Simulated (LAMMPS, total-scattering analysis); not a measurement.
**(Na0.82,Cs0.18)Br at several temperatures, unlabelled**

(Na0.82,Cs0.18)Br (Na 41.0, Cs 9.0, Br 50.0 atom %) was run from a melt by classical molecular dynamics (LAMMPS) with the Lennard-Jones and Coulomb ion parameters for SPC/E (Joung and Cheatham, J. Phys. Chem. B 112, 9020 (2008)), full charges, 1000 atoms, and sampled at 1000, 1400 and 1600 K. The totals are in Faber–Ziman form. Below 4 Å⁻¹ the partials are summed on the cell's own reciprocal vectors (from 0.17 Å⁻¹) and folded with a Gaussian of σ = 0.07 Å⁻¹; above it they are transforms of g(r) out to 16.0 Å, tapered over the last 40 %. X-rays take neutral-atom form factors, neutrons coherent lengths (Na 3.63, Cs 5.42, Br 6.79 fm). G(r) = 4πrρ₀[g(r) − 1] carries the resolution of a Lorch-windowed transform up to 30 Å⁻¹. The patterns are simulated, not measured. These ion parameters were fitted for water; with full charges and no polarisation the melts tend to be sluggish and to freeze at too high a temperature.

X-ray S(Q):

```
Q (Å⁻¹)     A     B     C
   1.00  0.22  0.06  0.30
   1.25  0.42  0.28  0.50
   1.50  0.89  0.81  0.92
   1.75  1.12  1.22  1.08
   2.00  1.11  1.14  1.07
   2.25  1.08  1.12  1.09
   2.50  1.10  1.05  1.10
   2.75  1.04  1.04  1.09
   3.00  1.06  1.05  1.02
   3.25  0.95  0.95  0.97
   3.50  0.92  0.87  0.90
   3.75  0.93  0.89  0.93
   4.00  0.98  0.98  0.97
   4.25  1.03  1.04  1.02
   4.50  1.05  1.07  1.05
   4.75  1.05  1.06  1.04
   5.00  1.01  1.01  1.01
   5.25  0.98  0.97  0.98
   5.50  0.97  0.96  0.98
   5.75  0.98  0.98  0.98
   6.00  1.00  1.00  1.00
   6.25  1.01  1.01  1.00
   6.50  1.01  1.01  1.01
   6.75  1.01  1.00  1.01
   7.00  1.00  1.00  1.00
   7.25  1.00  0.99  1.00
   7.50  1.00  1.00  1.00
   7.75  1.00  1.00  1.00
   8.00  1.00  1.00  1.00
```

Maxima of the X-ray G(r), r in Å (Å⁻²): A: 3.20 (0.3), 4.52 (0.2), 6.58 (0.0), 6.95 (0.0), 8.68 (0.1), 9.14 (0.1); B: 3.27 (0.3), 4.42 (0.4), 6.83 (0.0), 8.40 (0.1), 10.36 (0.0), 10.79 (0.0); C: 3.20 (0.2), 4.72 (0.1), 6.99 (0.0), 8.69 (0.1), 10.74 (0.0), 11.38 (0.0).

**Question.** Match A to C with the temperatures and say which state each is in.

The highest of the first maxima of G(r) sinks as thermal motion grows: B 0.36, A 0.26, C 0.23. The oscillations beyond 6 Å have r.m.s. B 0.05, A 0.04, C 0.04 Å⁻².

| pattern | T (K) | state | density (g/cm³) | largest m.s.d. (Å²) | Q6 |
| --- | --- | --- | --- | --- | --- |
| B | 1000 | liquid | 2.381 | 20.30 | 0.02 |
| A | 1400 | liquid | 2.025 | 44.70 | 0.02 |
| C | 1600 | liquid | 1.854 | 67.20 | 0.02 |

Q6 is the global bond-order parameter: in a liquid or glass it falls as one over the root of the number of bonds (a few hundredths in 600 atoms, up to 0.15 in 64), and in a crystal it lies between about 0.1 and 0.65 by structure.

Measured cost of a run of the study that this comes from (LAMMPS, dynamics of 29144 steps in all, Cs9Na41Br50, 1000 atoms): 1.9 min on 1 thread of Arm Neoverse V1, shared host.

[Logs are printed without paths, hosts, clocks, repeated set-up lines and the standing remarks that a program may print on its own settings, such as how far it seeks lower states.]
